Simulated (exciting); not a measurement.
Consider MgBr2, space group P-3m1.

```
Br Mg
1.0
     3.81000    0.00000    0.00000
    -1.90500    3.29956    0.00000
     0.00000    0.00000    6.26000
Br Mg
2 1
Direct
  0.66667 0.33333 0.75000
  0.33333 0.66667 0.25000
  0.00000 0.00000 0.00000
```

Absorber: atom 3, with 6 Br at 2.70 Å (octahedral, site symmetry -3m). Method: exciting, all-electron LAPW+lo, LDA, exchange and screened direct term (singlet BSE), 5×5×2 shifted k points, 28 conduction bands, |G+q| up to 3 bohr⁻¹, full RPA screening with nempty = 55, Lorentzian half width 0.45 eV.

The database entry behind the starting cell has ideal inner coordinates that were not refined, so it need not match the best structure at ambient conditions.

What does the Mg K spectrum look like, and is there a bound core exciton?

Bound core exciton? Undecided on this mesh: the first bright state (over 5 % of the brightest) lies at 0.20 eV from the Kohn–Sham onset and at -0.62 eV from the lowest bare transition of its own mesh; weaker or dark states reach down to -2.48 eV. Maxima (height): 0.4 eV (1.00), 8.4 eV (0.14) and 12.3 eV (0.13).

Energy from the Kohn–Sham onset, core level to the lowest empty state found on the meshes used; Im ε in relative units:

| E (eV) | Im ε |
| --- | --- |
| -3.5 | 0.02 |
| -3.0 | 0.02 |
| -2.5 | 0.03 |
| -2.0 | 0.04 |
| -1.5 | 0.07 |
| -1.0 | 0.11 |
| -0.5 | 0.24 |
| 0.0 | 0.63 |
| 0.5 | 0.97 |
| 1.0 | 0.56 |
| 1.5 | 0.36 |
| 2.0 | 0.31 |
| 2.5 | 0.30 |
| 3.0 | 0.25 |
| 3.5 | 0.18 |
| 4.0 | 0.13 |
| 4.5 | 0.10 |
| 5.0 | 0.08 |
| 5.5 | 0.08 |
| 6.0 | 0.09 |
| 6.5 | 0.09 |
| 7.0 | 0.12 |
| 7.5 | 0.12 |
| 8.0 | 0.13 |
| 8.5 | 0.14 |
| 9.0 | 0.13 |
| 9.5 | 0.13 |
| 10.0 | 0.11 |
| 10.5 | 0.09 |
| 11.0 | 0.09 |
| 11.5 | 0.10 |
| 12.0 | 0.12 |
| 12.5 | 0.13 |
| 13.0 | 0.11 |
| 13.5 | 0.10 |
| 14.0 | 0.10 |
| 14.5 | 0.09 |
| 15.0 | 0.09 |
| 15.5 | 0.08 |
| 16.0 | 0.08 |
| 16.5 | 0.09 |
| 17.0 | 0.08 |
| 17.5 | 0.08 |
| 18.0 | 0.09 |
| 18.5 | 0.10 |

A mesh of 50 points doesn't converge binding energies, and fine structure above the first lines is partly noise of the mesh. Exchange and the short-range direct term aren't converged in the kernel cutoff. The zero comes from the unshifted 5×5×2 ground-state mesh; it is exact only where the band minimum lies on that mesh. The structure is a published determination, not relaxed.

Wall times in the study that this comes from, which may hold more runs than are used here (exciting, LDA, LAPW, MgBr2, 3 atoms, k-mesh 5×5×2), all on 4 MPI ranks of Arm Neoverse V2, shared host:

| run | empty bands | runs | wall time |
| --- | --- | --- | --- |
| SCF | – | 2 | 16 to 18 s each |
| core-level BSE | 28 | 1 | 9.8 min |

Each time is that of one step. Some steps read the files of earlier runs, which need not all be listed here.

[Banner, clock and machine lines of the logs are left out without a mark of their own.]

[Logs are printed without paths, hosts, clocks, repeated set-up lines and the standing remarks that a program may print on its own settings, such as how far it seeks lower states.]

[Hosts, paths, dates, database ids (printed as entryN), source tags and the programs' standing remarks are cut or masked in the printed files.]
